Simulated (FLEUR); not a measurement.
**PrBi: which magnetic order is lowest**

Does PrBi prefer parallel or opposed moments?

Calculated with FLEUR MaX-R8.1; PBE with U = 6.7 eV, J = 0.7 eV on Pr f; all-electron FLAPW, Dirac cores, scalar-relativistic bands.

This is a report of a sequence of runs, with most program output left out.

The database entry behind the starting cell differs from later determinations by our own check (0.1 to 0.3 % short, probably kX units), so it need not match the best structure at ambient conditions.

## 1. The structure

The structure is cubic, space group Fm-3m (No. 225). The conventional cell has a = 6.448 Å, b = 6.448 Å, c = 6.448 Å, α = 90.00°, β = 90.00°, γ = 90.00°. Nearest to Pr lie 6 Bi at 3.22 Å. Nearest to Bi lie 6 Pr at 3.22 Å. Farther neighbours are not listed.

## 2. Run 1 (ferro +)

The parallel start comes first: it shows whether parallel moments hold. The U counters the self-interaction that shrinks the moments of a localised shell.

The file n_mmp_mat seeds the f occupations with whole cubic orbitals by Hund's first rule, so that the U acts from the first pass. inpgen writes inp.xml from crystal.txt; cutoffs, mixing, functional, smearing and local orbitals are then set in the file. The k list default-1 (kpts.xml, not shown) is a Γ-centred 6×6×6 mesh; where the ranks do not divide the number of points, some are split in two of half the weight.

inp.xml reads:

```
<?xml version="1.0" encoding="UTF-8" standalone="no"?>
<fleurInput fleurInputVersion="0.39">
   <comment>
      PrBi
   </comment>
   <calculationSetup>
      <cutoffs Kmax="3.6" Gmax="10.8" GmaxXC="10.8" numbands="0"/>
      <scfLoop itmax="130" minDistance="0.0001" maxIterBroyd="15" imix="Anderson" alpha="0.05" precondParam="0.0" spinf="2.0" sdNocoIR="T"/>
      <coreElectrons ctail="T" frcor="F" kcrel="0" coretail_lmax="0"/>
      <xcFunctional name="pbe" relativisticCorrections="F"/>
      <magnetism jspins="2"/>
      <soc l_soc="F" theta="0.0" phi="0.0" spav="F"/>
      <expertModes spex="0" secvar="F"/>
      <geometryOptimization l_f="F" forcealpha="1.0" forcemix="BFGS" epsdisp="0.00001" epsforce="0.00001"/>
      <ldaU l_linMix="F" mixParam="0.05" spinf="1.0"/>
   </calculationSetup>
   <cell>
      <bzIntegration valenceElectrons="28.0" mode="hist" fermiSmearingEnergy="0.00183747">
         <kPointListSelection listName="default-1"/>
         <xi:include xmlns:xi="http://www.w3.org/2001/XInclude" href="kpts.xml"> </xi:include>
      </bzIntegration>
      <xi:include xmlns:xi="http://www.w3.org/2001/XInclude" href="sym.xml"> </xi:include>
      <bulkLattice scale="1.0">
         <bravaisMatrix>
            <row-1>    0.0000000000000000     6.0924770257103997     6.0924770257103997</row-1>
            <row-2>    6.0924770257103997     0.0000000000000000     6.0924770257103997</row-2>
            <row-3>    6.0924770257103997     6.0924770257103997     0.0000000000000000</row-3>
         </bravaisMatrix>
      </bulkLattice>
   </cell>
   <atomSpecies>
      <species name="Praseodymi2.001" element="Pr" atomicNumber="59">
         <mtSphere radius="2.8" gridPoints="925" logIncrement="0.014"/>
         <atomicCutoffs lmax="10" lnonsphr="8"/>
         <electronConfig flipSpins="F">
            <coreConfig>(1s1/2) (2s1/2) (2p1/2) (2p3/2) (3s1/2) (3p1/2) (3p3/2) (4s1/2) (3d3/2) (3d5/2) (4p1/2) (4p3/2) (4d3/2) (4d5/2)</coreConfig>
            <valenceConfig>(5s1/2) (5p1/2) (5p3/2) (6s1/2) (4f5/2) (4f7/2)</valenceConfig>
            <stateOccupation state="(4f5/2)" spinUp="0.7862142857143" spinDown="0.4995"/>
            <stateOccupation state="(4f7/2)" spinUp="1.7142857142857" spinDown="0.0"/>
         </electronConfig>
         <energyParameters s="6" p="6" d="5" f="4"/>
         <ldaU l="3" U="6.7" J="0.7" l_amf="F"/>
         <lo type="SCLO" l="0" n="5" eDeriv="0"/>
         <lo type="SCLO" l="1" n="5" eDeriv="0"/>
      </species>
      <species name="Bismuth (Bi)" element="Bi" atomicNumber="83">
         <mtSphere radius="2.8" gridPoints="925" logIncrement="0.015"/>
         <atomicCutoffs lmax="10" lnonsphr="8"/>
         <electronConfig flipSpins="F">
            <coreConfig>(1s1/2) (2s1/2) (2p1/2) (2p3/2) (3s1/2) (3p1/2) (3p3/2) (4s1/2) (3d3/2) (3d5/2) (4p1/2) (4p3/2) (5s1/2) (4d3/2) (4d5/2) (5p1/2) (5p3/2) (4f5/2) (4f7/2)</coreConfig>
            <valenceConfig>(6s1/2) (5d3/2) (5d5/2) (6p1/2) (6p3/2)</valenceConfig>
            <stateOccupation state="(6p1/2)" spinUp="0.500000" spinDown="0.500000"/>
            <stateOccupation state="(6p3/2)" spinUp="1.000000" spinDown="1.000000"/>
         </electronConfig>
         <energyParameters s="6" p="6" d="6" f="5"/>
         <lo type="SCLO" l="2" n="5" eDeriv="0"/>
      </species>
   </atomSpecies>
   <atomGroups>
      <atomGroup species="Praseodymi2.001">
         <relPos label="                   1">.0000000000 .0000000000 .0000000000</relPos>
         <force calculate="T" relaxXYZ="TTT"/>
      </atomGroup>
      <atomGroup species="Bismuth (Bi)">
         <relPos label="                   2">1.000/2.000 1.000/2.000 1.000/2.000</relPos>
         <force calculate="T" relaxXYZ="TTT"/>
      </atomGroup>
   </atomGroups>
   <output dos="F" band="F" slice="F">
      <bandDOS minEnergy="-.5*Htr" maxEnergy="0.5*Htr" sigma="0.015" storeEVData="T"/>
      <plotting iplot="0" polar="F">
         <plot TwoD="T" vec1="  1.0  0.0  0.0" vec2="  0.0  1.0  0.0" vec3="  0.0  0.0  1.0" zero="  0.0  0.0  0.0" file="plot"/>
      </plotting>
      <moessbauerParams electricFieldGradient="F" isomerShift="F" coreHyperfine="F" valenceHyperfine="F"/>
   </output>
</fleurInput>
```

crystal.txt reads:

```
PrBi
&input film=F cartesian=F /
0.00000000000  3.22400000000  3.22400000000
3.22400000000  0.00000000000  3.22400000000
3.22400000000  3.22400000000  0.00000000000
1.8897261246
1.0 1.0 1.0

2
59 0.00000000000  0.00000000000  0.00000000000 : 2.001
83 0.50000000000  0.50000000000  0.50000000000

&kpt div1=6 div2=6 div3=6 gamma=T /
```

Run with:

```console
$ OMP_NUM_THREADS=1 inpgen -f crystal.txt > inpgen.log  # inp.xml is then edited as shown
$ OMP_NUM_THREADS=1 mpirun -n 4 fleur_MPI > fleur.log
```

Elapsed: 27 s, on 4 MPI ranks of Intel Xeon Platinum 8488C (Sapphire Rapids), shared host; peak memory 0.28 GiB.

This step gave:

- free energy: -838772.0097 eV
- program's band gap on this mesh (in a metal only a level spacing): 0.001578 eV
- magnetization: 1.962 μB
- final state: ferromagnetic, with opposed induced moments
- largest moment: 1.973 μB

After 34 cycles the largest moment stands at 1.97 μB.

## 3. Start 2: antiferro q=(0,0,1/2) +-

Another pattern of signs weighs the neighbour shells otherwise.

This order needs a doubled cell of 4 atoms. The mesh is halved along the doubled vector, so that both cells sample the same points. The k list default-1 (kpts.xml, not shown) is a Γ-centred 6×6×3 mesh.

inp.xml: that of step 2 with these lines changed.

```diff
@@ -17,3 +17,3 @@
    <cell>
-      <bzIntegration valenceElectrons="28.0" mode="hist" fermiSmearingEnergy="0.00183747">
+      <bzIntegration valenceElectrons="56.0" mode="hist" fermiSmearingEnergy="0.00183747">
          <kPointListSelection listName="default-1"/>
@@ -26,3 +26,3 @@
             <row-2>    6.0924770257103997     0.0000000000000000     6.0924770257103997</row-2>
-            <row-3>    6.0924770257103997     6.0924770257103997     0.0000000000000000</row-3>
+            <row-3>   12.1849540514207995    12.1849540514207995     0.0000000000000000</row-3>
          </bravaisMatrix>
@@ -39,2 +39,16 @@
             <stateOccupation state="(4f7/2)" spinUp="1.7142857142857" spinDown="0.0"/>
+         </electronConfig>
+         <energyParameters s="6" p="6" d="5" f="4"/>
+         <ldaU l="3" U="6.7" J="0.7" l_amf="F"/>
+         <lo type="SCLO" l="0" n="5" eDeriv="0"/>
+         <lo type="SCLO" l="1" n="5" eDeriv="0"/>
+      </species>
+      <species name="Praseodymi-2.001" element="Pr" atomicNumber="59">
+         <mtSphere radius="2.8" gridPoints="925" logIncrement="0.014"/>
+         <atomicCutoffs lmax="10" lnonsphr="8"/>
+         <electronConfig flipSpins="F">
+            <coreConfig>(1s1/2) (2s1/2) (2p1/2) (2p3/2) (3s1/2) (3p1/2) (3p3/2) (4s1/2) (3d3/2) (3d5/2) (4p1/2) (4p3/2) (4d3/2) (4d5/2)</coreConfig>
+            <valenceConfig>(5s1/2) (5p1/2) (5p3/2) (6s1/2) (4f5/2) (4f7/2)</valenceConfig>
+            <stateOccupation state="(4f5/2)" spinUp="0.4995" spinDown="0.7862142857143"/>
+            <stateOccupation state="(4f7/2)" spinUp="0.0" spinDown="1.7142857142857"/>
          </electronConfig>
@@ -63,4 +77,9 @@
       </atomGroup>
+      <atomGroup species="Praseodymi-2.001">
+         <relPos label="                   2">.0000000000 .0000000000 1.000/2.000</relPos>
+         <force calculate="T" relaxXYZ="TTT"/>
+      </atomGroup>
       <atomGroup species="Bismuth (Bi)">
-         <relPos label="                   2">1.000/2.000 1.000/2.000 1.000/2.000</relPos>
+         <relPos label="                   3">1.000/2.000 1.000/2.000 1.000/4.000</relPos>
+         <relPos label="                   4">1.000/2.000 1.000/2.000 -1.000/4.000</relPos>
          <force calculate="T" relaxXYZ="TTT"/>
```

crystal.txt reads:

```
PrBi
&input film=F cartesian=F /
0.00000000000  3.22400000000  3.22400000000
3.22400000000  0.00000000000  3.22400000000
6.44800000000  6.44800000000  0.00000000000
1.8897261246
1.0 1.0 1.0

4
59 0.00000000000  0.00000000000  0.00000000000 : 2.001
59 0.00000000000  0.00000000000  0.50000000000 : -2.001
83 0.50000000000  0.50000000000  0.25000000000
83 0.50000000000  0.50000000000  0.75000000000

&kpt div1=6 div2=6 div3=3 gamma=T /
```

The job ended after 5.7 min (4 MPI ranks; peak memory 0.58 GiB).

Spin moment in the muffin-tin sphere by atom:

| atom | spin moment in the muffin-tin sphere (μB) |
| --- | --- |
| Pr1 | 2.05 |
| Pr2 | -2.05 |
| Bi3 | 0.00 |
| Bi4 | 0.00 |

Numbers from this step:

```
free energy                                                       : -1677547.5152 eV
program's band gap on this mesh (in a metal only a level spacing) : 0.03036 eV
magnetization                                                     : 0 μB
final state                                                       : antiferromagnetic
```

It lies 1748 meV a seeded atom under the first start (under a U so large a difference can come mostly from another filling of the orbitals), and its largest moment is 2.05 μB against 1.97 μB.

## 4. Run 3 (antiferro q=(0,1/2,1/2) +-)

Reversing part of the moments tests the sign of the couplings between them.

The cell is doubled to 4 atoms to hold this order. The mesh is halved along the doubled vector, so that both cells sample the same points. The k list default-1 (kpts.xml, not shown) is a Γ-centred 6×3×6 mesh.

inp.xml: that of step 3 with these lines changed.

```diff
@@ -25,4 +25,4 @@
             <row-1>    0.0000000000000000     6.0924770257103997     6.0924770257103997</row-1>
-            <row-2>    6.0924770257103997     0.0000000000000000     6.0924770257103997</row-2>
-            <row-3>   12.1849540514207995    12.1849540514207995     0.0000000000000000</row-3>
+            <row-2>   12.1849540514207995     0.0000000000000000    12.1849540514207995</row-2>
+            <row-3>   12.1849540514207995     6.0924770257103997     6.0924770257103997</row-3>
          </bravaisMatrix>
@@ -78,3 +78,3 @@
       <atomGroup species="Praseodymi-2.001">
-         <relPos label="                   2">.0000000000 .0000000000 1.000/2.000</relPos>
+         <relPos label="                   2">.0000000000 1.000/2.000 .0000000000</relPos>
          <force calculate="T" relaxXYZ="TTT"/>
@@ -82,4 +82,7 @@
       <atomGroup species="Bismuth (Bi)">
-         <relPos label="                   3">1.000/2.000 1.000/2.000 1.000/4.000</relPos>
-         <relPos label="                   4">1.000/2.000 1.000/2.000 -1.000/4.000</relPos>
+         <relPos label="                   3">1.000/2.000 .0000000000 1.000/2.000</relPos>
+         <force calculate="T" relaxXYZ="TTT"/>
+      </atomGroup>
+      <atomGroup species="Bismuth (Bi)">
+         <relPos label="                   4">1.000/2.000 1.000/2.000 1.000/2.000</relPos>
          <force calculate="T" relaxXYZ="TTT"/>
```

crystal.txt reads:

```
PrBi
&input film=F cartesian=F /
0.00000000000  3.22400000000  3.22400000000
6.44800000000  0.00000000000  6.44800000000
6.44800000000  3.22400000000  3.22400000000
1.8897261246
1.0 1.0 1.0

4
59 0.00000000000  0.00000000000  0.00000000000 : 2.001
59 0.00000000000  0.50000000000  0.00000000000 : -2.001
83 0.50000000000  0.00000000000  0.50000000000
83 0.50000000000  0.50000000000  0.50000000000

&kpt div1=6 div2=3 div3=6 gamma=T /
```

Wall time 11 min (4 MPI ranks); peak memory 0.58 GiB.

The run stopped without converging, so none of its numbers is a property of the system.

After 130 cycles the density distance stands at 7.9e-4 me/bohr³, above the threshold of 0.0001.

## 5. Energies of the orders

Free energies are divided by the number of seeded atoms, so that cells of unlike size compare. Wavevectors q in the names are fractions of the primitive cell's reciprocal vectors.

Orders:

| start | final state | typed order kept | energy over the lowest (meV a seeded atom) | largest sphere moment (μB) | net moment (μB a primitive cell) | mesh matched | CPU time (s) |
| --- | --- | --- | --- | --- | --- | --- | --- |
| ferro + | ferromagnetic, with opposed induced moments | yes | 1748 | 1.973 | 1.962 | yes | 106.9 |
| antiferro q=(0,0,1/2) +- | antiferromagnetic | yes | 0 | 2.052 | 0 | yes | 1359 |

Eigenvalues of the occupation matrices of the first corrected atom:

| start | majority spin | minority spin |
| --- | --- | --- |
| ferro + | 0.99 0.31 0.31 0.31 0.01 0.01 0.01 | 0.01 0.01 0.01 0.00 0.00 0.00 0.00 |
| antiferro q=(0,0,1/2) +- | 0.98 0.98 0.02 0.01 0.01 0.00 0.00 | 0.01 0.01 0.01 0.00 0.00 0.00 0.00 |

## 6. Results

| Item | Value |
| --- | --- |
| moments, largest by run | 1.97, 2.05 μB |
| spread of the energies | 1748 meV a seeded atom |

**Reading.** No order can be named lowest. Under a U these runs seem to end in unlike orbital states: the occupations of the corrected shell differ between them, or their energies lie too far apart for exchange. The differences are then no exchange energies. Open f shells have many stationary orbital fillings, so the state need not be the lowest, and spin-only moments miss the orbital part.

[Logs and program files are shortened in this print: banners, set-up blocks, solver, clock and traceback lines can be left out without a mark of their own.]

[Logs are printed without paths, hosts, clocks, repeated set-up lines and the standing remarks that a program may print on its own settings, such as how far it seeks lower states.]

[Hosts, paths, dates, database ids (printed as entryN), source tags and the programs' standing remarks are cut or masked in the printed files.]

[Where a cell is said to come from a database of computed structures, the database is the Materials Project.]
